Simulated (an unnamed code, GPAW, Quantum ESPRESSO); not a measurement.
## Angle-resolved view of monolayer ZrBr

Aim: the bands that angle-resolved photoemission would see on monolayer ZrBr, and the vacuum level.

Main program and level: unnamed code, Quantum ESPRESSO 7.5 and GPAW 26.7.0; DFT, LDA, plane-wave PAW, default files, scalar-relativistic, in the first sound run; inputs show where later runs differ.

## (1) The starting structure

Symmetry: R-3m, No. 166, trigonal system. Conventional cell: a = 3.503 Å, b = 3.503 Å, c = 28.071 Å, α = 90.00°, β = 90.00°, γ = 120.00°. Nearest to Zr lie 3 Br at 2.74 Å. Nearest to Br lie 3 Zr at 2.74 Å. Farther neighbours and most contacts between anions are not listed.

## (2) The crystal that the slab is cut from

The crystal itself, as given and without relaxation, is the reference for what the surface changes.

The input, input.yaml:

```yaml
crystal:
  lattice:
    - [1.75155, 1.011257864, 9.357]
    - [-1.75155, 1.011257864, 9.357]
    - [0.0, -2.022515728, 9.357]
  atoms:
    - { symbol: Zr, position: [0.7908, 0.7908, 0.7908] }
    - { symbol: Zr, position: [0.2092, 0.2092, 0.2092] }
    - { symbol: Br, position: [0.6083, 0.6083, 0.6083] }
    - { symbol: Br, position: [0.3917, 0.3917, 0.3917] }
kpoints:
  mp_grid: { grid: [10, 10, 10] }
scf:
  occupations: { method: fermi_dirac, width: 0.02 }
  n_extra_bands: 12
hamiltonian:
  xc: lda
  pseudopotentials: { kind: paw }
output:
  forces: true
  stress: true
  efg: { contact_densities: true }
  dos:
    projected: true
    de: 0.05
    e_range: [-30, 12]
    nscf_kmesh: { grid: [14, 14, 14] }
```

Command:

```
dft run input.yaml --threads 4 --pin off --max-ram 12288MiB --backend cpu --events-out ev --progress --plain --runs-dir out
```

Numbers of over 12 decimals in the logs are rounded to 6 here.

The log of the run:

```text
basis.fft_grid_basis auto: the FFT boxes are laid along the combinations [[1, 0, -1], [0, 1, -1], [0, 0, 1]] of the cell's own vectors, 3.503, 3.503 and 9.573 Å long. The dense box has 24×24×64 points. Along the cell's own vectors, as sized, it would have 64×64×64, 7.11 times as many. Of the 12 symmetry operations that the crystal satisfies within crystal.symmetry.tolerance (time reversal apart; of a slab, those that [...]
scf.n_extra_bands = 12 over 19 filled bands (N_el = 38.0): the run solves 31 bands
Zr: output.efg is read without spin–orbit coupling, which moves field gradients at and beside such atoms by some per cent and up to a factor of two; PAW files take it under magnetization.noncollinear and magnetization.spin_orbit
Engine: dft, aarch64-unknown-linux-gnu
Pseudopotentials: kind: paw
Pseudopotential: Zr, paw, valence charge 12, recommended cutoff 420 eV (normal), Zr.paw
Pseudopotential: Br, paw, valence charge 7, recommended cutoff 420 eV (normal), Br.paw
Functional definition: SPW92
  exchange = slater_x
  correlation = pw_c
Crystal: 4 atoms, lattice volume = 99.443 Å³
Basis set: ecut = 420 eV, 1927 PW (Γ), FFT grids on a1−a3, a2−a3, a3
Bands: 31, of which v1, the nominal top of the filled ones, is band 19 counted from 1 (18 counted from 0)
Symmetry: 12 space group operations
Space group: R-3m (ITA 166), of the structure as read, at distance tolerance 4.6e-5 Å
k-points: 116 of 1000
Non-local potential: Zr, projectors of the file, l = 0: 3, l = 1: 2, l = 2: 2, l = 3: 2
Non-local potential: Br, projectors of the file, l = 0: 2, l = 1: 2, l = 2: 2
PAW form: soft (Blöchl's): semilocal exchange-correlation on the pseudo side does not see the compensation charge
PAW frozen core: Zr, regenerated for the run's functional, and the local potential with it (the file was generated under x = pbe(κ = 0.804, μ = 0.219515), c = pbe(β = 0.066725))
PAW frozen core: Br, regenerated for the run's functional, and the local potential with it (the file was generated under x = pbe(κ = 0.804, μ = 0.219515), c = pbe(β = 0.066725))
PAW one-centre angular grid: Zr, 590 points (default); XC on 64 Gauss nodes
PAW one-centre angular grid: Br, 110 points (default); XC on 64 Gauss nodes
Initial density: superposition of atomic densities (neutral atoms: chi_scale 0, normalization atom), corrected by the library's trained network
Initial wavefunctions: pseudopotential atomic-orbital guess
Functional: x = slater, c = lda
SCF iter   1: F=—  HF=-13546.796849 eV  |F-HF|=—  |Δ(HF+E_count)|=         —  Δρ=5.42e-3  dr2=1.21e-2  ethr=1.77e-3  ⟨swp⟩=6.7  Hψ=17952  notcnv=0  defer=41
preconditioner: auto → LDOS  [metal: Δε(μ)=0.003 eV  Ē_g=9.920 eV  σ=0.020 eV  W_gap=0.04  n_scr=24 (ndim 8)  ℏωp=17.5 eV  f_vac=0.021  D(μ)=1.69/eV (n_scr^D=4)  β→1.0]
SCF iter   2: F=—  HF=-13546.798316 eV  |F-HF|=—  |Δ(HF+E_count)|=   1.47e-3  Δρ=1.11e-3  dr2=2.48e-3  ethr=3.18e-5  ⟨swp⟩=2.6  Hψ=7725  notcnv=0  defer=461
SCF iter   3: F=—  HF=-13546.798199 eV  |F-HF|=—  |Δ(HF+E_count)|=   1.17e-4  Δρ=7.31e-4  dr2=2.36e-3  ethr=6.54e-6  ⟨swp⟩=2.0  Hψ=5304  notcnv=0  defer=461
SCF iter   4: F=—  HF=-13546.797821 eV  |F-HF|=—  |Δ(HF+E_count)|=   3.78e-4  Δρ=3.06e-4  dr2=1.92e-4  ethr=6.20e-6  ⟨swp⟩=2.1  Hψ=3786  notcnv=0  defer=461
SCF iter   5: F=—  HF=-13546.797777 eV  |F-HF|=—  |Δ(HF+E_count)|=   4.47e-5  Δρ=7.90e-5  dr2=1.76e-5  ethr=5.06e-7  ⟨swp⟩=2.1  Hψ=4186  notcnv=0  defer=461
SCF iter   6: F=—  HF=-13546.797773 eV  |F-HF|=—  |Δ(HF+E_count)|=   3.95e-6  Δρ=1.57e-5  dr2=4.39e-7  ethr=4.63e-8  ⟨swp⟩=2.4  Hψ=4194  notcnv=0  defer=461
SCF iter   7: F=-13546.797773 eV  HF=-13546.797773 eV  |F-HF|=4.98e-10  |Δ(HF+E_count)|=   5.76e-8  Δρ=2.31e-6  dr2=2.95e-9  ethr=2.63e-10  ⟨swp⟩=10.2  Hψ=17095  notcnv=0
SCF 1 converged in 7 iterations: F = -13546.797773 eV  dr2 = 2.95e-9
  greatest PAW one-centre occupation: 0.997 electrons in one spin orbital (limit 2), on the Zr atom at site 1 (counted from 0), in its partial waves of l = 0
NSCF: frozen V_eff on 288 k-points
SCF converged after 7 iterations
Free energy (F): -13546.797773 eV
Harris-Foulkes:  -13546.797773 eV  (|F-HF|=4.98e-10)
Internal energy: -13546.795530 eV  (E = F + TS)
E sigma→0 (E₀):  -13546.796651 eV
Entropy (-TS):   -0.002243 eV (-0.561 meV/atom)
Fermi energy:    10.070940 eV
--- Per-component energies (eV) ---
  E_band       = -283.660390
  E_kinetic    = 933.923109
  E_local      = -2480.966831  (includes V_loc(G=0)·N_el)
  E_nonlocal   = 311.730336
  E_hartree    = 867.162273
  E_xc         = -843.726562
  E_vxc        = -591.331622  (∫ρ·V_xc dr)
  E_paw        = -10019.748970  (= ΣΔE_a)
  E_vpaw       = -191.340184  (= ΣTr[D̂ρ^β])
  E_aug_tail   = 0.000044  (compensation charges beyond the density's cutoff)
  E_ewald      = -2316.322753
  E_core_change = 1.153824  (= ΣΔE_core)
  E_smearing   = -0.002243  (= −TS)
  E_closure    = 0.000000  (closes the sum)
  Σ components = -13546.797773   (vs F -13546.797773, Δ=0.00e0)
--- Forces (eV/Å), atoms counted from 1 ---
  atom   1  Zr    -0.00000000     0.00000000     0.45555461
  atom   2  Zr     0.00000000    -0.00000000    -0.45555461
  atom   3  Br     0.00000000    -0.00000000    -0.11193867
  atom   4  Br    -0.00000000     0.00000000     0.11193867
  max |Σ_I F_I| component: 9.71e-17 eV/Å
--- Stress (GPa, compression-positive) ---
       -3.205182       0.000000       0.000000
       -0.000000      -3.205182       0.000000
        0.000000       0.000000      -3.333259
  P = ⅓ Tr σ = -3.2479 GPa (-32.479 kbar)
--- PAW observables at the nuclei: V_zz in 10²¹ V/m², potentials from the cell's mean, atoms counted from 1 ---
  atom   1  Zr V_zz =    -1.171011   η = 0.0000   by run symmetry: allowed
            electrostatic potential = -5924.364014 V   contact ρ = 488378.670048 e/Å³
  atom   2  Zr V_zz =    -1.171011   η = 0.0000   by run symmetry: allowed
            electrostatic potential = -5924.364014 V   contact ρ = 488378.670048 e/Å³
  atom   3  Br V_zz =    +2.832605   η = 0.0000   by run symmetry: allowed
            electrostatic potential = -4910.686138 V   contact ρ = 291865.938080 e/Å³
  atom   4  Br V_zz =    +2.832605   η = 0.0000   by run symmetry: allowed
            electrostatic potential = -4910.686138 V   contact ρ = 291865.938080 e/Å³
--- Band table (eV; the first three rows and the last of 116) ---
  k-point 0: bands = [... 15 lower, 6.5322, 7.4684, 8.6888, 10.3363, 10.3363, 10.6533, 10.9775, 10.9775, ... 8 higher]
  k-point 1: bands = [... 15 lower, 6.4678, 7.7145, 8.6345, 10.0507, 10.3648, 10.7488, 11.0743, 11.1011, ... 8 higher]
  k-point 2: bands = [... 15 lower, 6.2779, 7.9805, 8.5461, 9.5449, 10.5497, 10.6388, 11.3698, 11.4539, ... 8 higher]
  k-point 115: bands = [... 15 lower, 6.4620, 8.1772, 8.2151, 10.3161, 10.3161, 10.6691, 11.0149, 11.0149, ... 8 higher]
```

It took 12 s on 4 threads of Arm Neoverse V2, shared host; peak memory 0.66 GiB.

The column dr2 measures how far the density is from self-consistency, as an energy; F and HF (Harris–Foulkes) agree once it is small.

This step gave:

```
free energy                                    : -13546.7978 eV
energy at zero smearing                        : -13546.7967 eV
smearing term TS                               : 0.002243 eV
Fermi energy                                   : 10.07 eV
symmetry operations                            : 12
pressure                                       : -3.248 GPa
zero of energy                                 : Fermi level
share of occupied states in no projected shell : 0.008 of the occupied states in the window
DOS at the Fermi level                         : 1.131 states/eV/cell
```

Maxima picked by a test of local sharpness, so broad peaks and shoulders can be missing; peaks within 0.45 eV of a curve's cut are left out. Valence peaks, by row:

```
photon energy (eV)  binding energy (eV)  height (% of the maximum within 13 eV)  main shell  its share (%)
              21.2                  6.5                                   76.77       Br 4p          88.91
              21.2                 5.55                                   84.31       Br 4p          87.66
              21.2                  5.2                                     100       Br 4p          86.01
              21.2                 4.45                                   65.12       Br 4p          86.23
              21.2                  1.9                                   54.97       Zr 4d          82.85
              21.2                  1.1                                   70.42       Zr 4d          90.24
               150                 27.4                                   524.1       Zr 4p          99.08
               150                16.85                                   246.7       Br 4s          95.54
               150                  6.5                                   73.77       Br 4p          81.54
               150                 5.55                                    85.6       Br 4p          76.08
               150                  5.2                                     100       Br 4p          75.79
               150                 4.45                                   61.63       Br 4p          80.29
               150                  1.9                                   72.02       Zr 4d          78.57
               150                  1.1                                   89.96       Zr 4d          87.77
              1487                27.35                                   912.7       Zr 4p          99.65
              1487                16.85                                     169       Br 4s          96.57
              1487                  6.5                                   76.19       Br 4p          90.99
              1487                 5.55                                   86.08       Br 4p           87.2
              1487                  5.2                                     100       Br 4p          87.35
              1487                 4.45                                   62.84       Br 4p          90.75
              1487                 1.95                                   40.12       Zr 4d          62.48
              1487                  1.1                                   46.34       Zr 4d          77.84
              9252                27.35                                    1151       Zr 4p          99.54
              9252                16.85                                   605.9       Br 4s          99.01
              9252                  6.5                                   73.06       Br 4p          88.15
              9252                  5.6                                   90.17       Br 4p          76.69
              9252                  5.2                                     100       Br 4p          81.16
              9252                 4.45                                   56.47       Br 4p          93.82
              9252                    2                                   33.55       Zr 5s           51.1
              9252                  1.1                                   25.18       Zr 5s          35.34
```

The spectra weight each projected shell by its atomic cross section (Dirac–Hartree–Slater) and angular factor, for linear light with the analyser at 10° from the polarisation. Broadening, on top of any smearing of the DOS itself: a Gaussian of 0.35 eV and a Lorentzian of 0.1 eV plus 0 times the binding energy (full widths), Fermi edge at 300 K. Curves are cut 10 eV under the photon energy, above any shell that the free atom's threshold puts out of reach, or at the lower edge of the window: 11.2 eV at 21.2 eV, 29.3 eV at 150 eV, 29.3 eV at 1486.7 eV and 29.3 eV at 9251.7 eV. Dipole terms alone, which is rough above 3 keV; no background, satellites or final-state effects.

Share of each shell in the spectrum's area (%), by photon energy:

```
shell  21.2 eV  150 eV  1486.7 eV  9251.7 eV
Zr 5s      0.1     1.6        0.8        2.3
Zr 4p      0.0    41.8       61.5       54.3
Zr 4d     35.3    16.4        6.3        0.8
Br 4s      0.0    19.8       11.5       29.6
Br 4p     64.5    20.4       19.8       12.9
```

At the Fermi level the DOS is 1.13 states/eV a cell, and on the broadened curves Zr 4d holds 91 % of the total there.

## (3) Relaxing the atoms

System of this step: ZrBr. The cell holds 4 atoms: 2 Br and 2 Zr. Its edges and angles: a = 3.503 Å, b = 3.503 Å, c = 21.080 Å, α = 90.0°, β = 90.0°, γ = 120.0°. It derives from ZrBr. How the cell was made: sheets cut from a layered crystal; 1 sheet. Regions: L1, 1 atom (1 Br); L2, 1 atom (1 Zr); L3, 1 atom (1 Zr); rest, 1 atom (1 Br). Vacuum lies along c.

The cut or typed positions aren't at rest, and spectra shift with geometry, so the relaxation comes first. A dispersion term is on. Its parameters are those fitted for PBE, a rough choice beside LDA, which binds strongly by itself.

The input, input.yaml:

```yaml
crystal:
  lattice:
    - [3.5031, 0.0, 0.0]
    - [-1.75155, 3.033773592, 0.0]
    - [0.0, 0.0, 21.0801786]
  atoms:
    - { symbol: Br, position: [0.333333333, 0.666666667, 0.644215538] }
    - { symbol: Zr, position: [0.0, 0.0, 0.556638666] }
    - { symbol: Zr, position: [0.666666667, 0.333333333, 0.443361334] }
    - { symbol: Br, position: [0.333333333, 0.666666667, 0.355784462] }
kpoints:
  mp_grid: { grid: [6, 6, 1] }
scf:
  occupations: { method: fermi_dirac, width: 0.02 }
  n_extra_bands: 8
hamiltonian:
  xc: lda
  pseudopotentials: { kind: paw }
  dispersion: d3bj
output:
  forces: true
  write_potential: true
  volumetric_format: []
relax:
  f_tol: 0.03
  max_steps: 45
```

The log of the run:

```text
Warning: the engine holds no damping parameters fitted to this dispersion correction and functional, so the run takes those fitted to pbe (hamiltonian.dispersion, under Limitations)
[...]
Crystal: 4 atoms, lattice volume = 224.032 Å³
Basis set: ecut = 420 eV, 4361 PW (Γ)
Bands: 27, of which v1, the nominal top of the filled ones, is band 19 counted from 1 (18 counted from 0)
Symmetry: 12 space group operations
[...]
k-points: 7 of 36
[...]
SCF iter   1: F=—  HF=-13547.994493 eV  |F-HF|=—  |Δ(HF+E_count)|=         —  Δρ=3.67e-3  dr2=3.76e-2  ethr=1.77e-3  ⟨swp⟩=7.7  Hψ=1065  notcnv=0
[...]
SCF iter   6: F=-13547.995138 eV  HF=-13547.995138 eV  |F-HF|=1.81e-7  |Δ(HF+E_count)|=   1.39e-6  Δρ=1.06e-5  dr2=4.31e-7  ethr=5.92e-8  ⟨swp⟩=13.0  Hψ=1737  notcnv=0
SCF 1 converged in 6 iterations: F = -13547.995138 eV  dr2 = 4.31e-7
[...]
relax step   1: F+E_penalty+E_count = -13547.99513804 eV  Δ(F+E_penalty+E_count) = +0.000e0 eV  max|allowed force component| = 4.679e-1 eV/Å  Δτ_max = 0.0000 Å  (6 SCF iters, dr2 threshold 2.25e-5 eV, accepted)
[...]
iter 1 solved again at ethr=7.14e-4 eV; its pass at ethr=3.10e-3 eV (dr2=2.71e-1 eV) is discarded
[...]
SCF iter   6: F=-13547.636459 eV  HF=-13547.636458 eV  |F-HF|=7.32e-7  |Δ(HF+E_count)|=   9.24e-6  Δρ=2.24e-5  dr2=9.73e-7  ethr=3.45e-8  ⟨swp⟩=9.7  Hψ=1508  notcnv=0
SCF 2 converged in 6 iterations: F = -13547.636459 eV  dr2 = 9.73e-7
relax step   2: F+E_penalty+E_count = -13547.63645875 eV  Δ(F+E_penalty+E_count) = +3.587e-1 eV  max|allowed force component| = 3.308e0 eV/Å  Δτ_max = 0.1923 Å  (6 SCF iters, dr2 threshold 1.37e-5 eV, rejected (line search))
SCF iter   1: F=—  HF=-13548.049699 eV  |F-HF|=—  |Δ(HF+E_count)|=         —  Δρ=4.96e-3  dr2=7.47e-2  ethr=2.91e-3  ⟨swp⟩=5.0  Hψ=632  notcnv=0
[...]
SCF iter   7: F=-13548.035522 eV  HF=-13548.035522 eV  |F-HF|=2.03e-8  |Δ(HF+E_count)|=   4.66e-7  Δρ=4.27e-6  dr2=3.76e-8  ethr=2.63e-10  ⟨swp⟩=9.0  Hψ=1441  notcnv=0
SCF 3 converged in 7 iterations: F = -13548.035522 eV  dr2 = 3.76e-8
relax step   3: F+E_penalty+E_count = -13548.03552235 eV  Δ(F+E_penalty+E_count) = -4.038e-2 eV  max|allowed force component| = 1.026e-1 eV/Å  Δτ_max = 0.0941 Å  (7 SCF iters, accepted)
SCF iter   1: F=—  HF=-13548.037605 eV  |F-HF|=—  |Δ(HF+E_count)|=         —  Δρ=5.57e-4  dr2=2.59e-3  ethr=2.56e-5  ⟨swp⟩=4.3  Hψ=486  notcnv=0  defer=18
[...]
SCF iter   6: F=-13548.037275 eV  HF=-13548.037275 eV  |F-HF|=7.05e-9  |Δ(HF+E_count)|=   1.31e-7  Δρ=2.17e-6  dr2=9.82e-9  ethr=2.63e-10  ⟨swp⟩=10.7  Hψ=1317  notcnv=0
SCF 4 converged in 6 iterations: F = -13548.037275 eV  dr2 = 9.82e-9
relax step   4: F+E_penalty+E_count = -13548.03727501 eV  Δ(F+E_penalty+E_count) = -1.753e-3 eV  max|allowed force component| = 9.521e-3 eV/Å  Δτ_max = 0.0186 Å  (6 SCF iters, accepted)
NSCF: frozen V_eff on 7 k-points
the band table was solved once a step of the walk had ended and its energy, with any forces and stress, was formed, with the checks that follow a solve (1221 applications of the Hamiltonian). They found nothing against the state; the energy, forces and stress were not computed again (output.eigenvalues in the input reference)
WARN: The output density's exchange-correlation potential varies sharply where the density is thin. Do not read a vacuum level from v_tot or v_xc, or from such a field of the output density. On a cell that repeats whose density bears no net charge and no dipole along the vacuum's axis use v_es (v_loc + v_h of the components); under efield.dipole_correction with no amplitude use v_es + v_field, which holds any externa [...]
SCF converged after 6 iterations
Free energy (F): -13548.037275 eV
[...]
Internal energy: -13548.034783 eV  (E = F + TS)
E sigma→0 (E₀):  -13548.036029 eV
Entropy (-TS):   -0.002492 eV (-0.623 meV/atom)
Fermi energy:    2.462469 eV
[...]
--- Forces (eV/Å), atoms counted from 1 ---
  atom   1  Br     0.00000000     0.00000000    -0.00733761
  atom   2  Zr     0.00000000     0.00000000     0.00952109
  atom   3  Zr     0.00000000    -0.00000000    -0.00952109
  atom   4  Br     0.00000000    -0.00000000     0.00733761
  max |Σ_I F_I| component: 1.73e-18 eV/Å
--- Band table (eV; the first three rows and the last of 7) ---
  k-point 0: bands = [... 15 lower, -1.2793, 0.1707, 0.6797, 2.5210, 2.5210, 3.1365, 3.2173, 3.2173, ... 4 higher]
  k-point 1: bands = [... 15 lower, -1.4640, 0.4020, 0.7413, 1.9010, 2.6357, 3.1217, 3.3677, 3.5806, ... 4 higher]
  k-point 2: bands = [... 15 lower, -1.8372, 0.3759, 0.8375, 1.4357, 2.6857, 3.0983, 4.3070, 4.5420, ... 4 higher]
  k-point 6: bands = [... 15 lower, -2.7884, 0.5663, 1.3411, 1.3411, 3.6005, 3.6005, 4.4791, 4.8132, ... 4 higher]
--- Relaxed structure (4 steps of the walk, 3 accepted, 0 SCFs on fresh bases) ---
  F+E_penalty+E_count = -13548.03727501 eV   max|allowed force component| = 9.521e-3 eV/Å
  atoms:
    - { symbol: Br, position: [0.333333, 0.666667, 0.640633] }
    - { symbol: Zr, position: [4.342430211149126e-18, 1.3310789674336812e-17, 0.554434] }
    - { symbol: Zr, position: [0.666667, 0.333333, 0.445566] }
    - { symbol: Br, position: [0.333333, 0.666667, 0.359367] }
```

The job ended after 2.5 s (4 threads; peak memory 0.49 GiB).

The steps of the relaxation:

```
step  energy less that of the first step (eV)  largest force component (eV/Å)
   1                                   0.0000                          0.4679
   2                                   0.3587                          3.3079
   3                                  -0.0404                          0.1026
   4                                  -0.0421                          0.0095
```

Relaxation step 2 was tried and not accepted.

Forces are held to the 12 operations that the run works with; a distortion that breaks them can't arise in this run.

The atoms that moved most (Å):

```
atom     dx     dy      dz  length
 Br1  0.000  0.000  -0.076   0.076
 Br4  0.000  0.000   0.076   0.076
 Zr3  0.000  0.000   0.046   0.046
 Zr2  0.000  0.000  -0.046   0.046
```

The relaxed structure:

```xyz
4
Lattice="3.5031 0.0000 0.0000 -1.7516 3.0338 0.0000 0.0000 0.0000 21.0802" Properties=species:S:1:pos:R:3
Br    0.0000    2.0225   13.5047
Zr    0.0000    0.0000   11.6876
Zr    1.7516    1.0113    9.3926
Br    0.0000    2.0225    7.5755
```

This step gave:

```yaml
free_energy: -13548.0373 eV
energy_at_zero_smearing: -13548.0360 eV
smearing_term_ts: 0.002492 eV
fermi_energy: 2.462 eV
work_function_upper_face: 3.689 eV
work_function_lower_face: 3.689 eV
```

The relaxation ends 11 meV an atom lower, with a largest force component of 0.0095 eV/Å.

[end of part 1 of 7]

[Logs are printed without paths, hosts, clocks, repeated set-up lines and the standing remarks that a program may print on its own settings, such as how far it seeks lower states.]

[Hosts, paths, dates, database ids (printed as entryN), source tags and the programs' standing remarks are cut or masked in the printed files.]

[Maps of the electrostatic potential energy from the unnamed code leave out the sawtooth potential of an applied field or a dipole correction, so their vacuum need not be flat; work functions include it.]
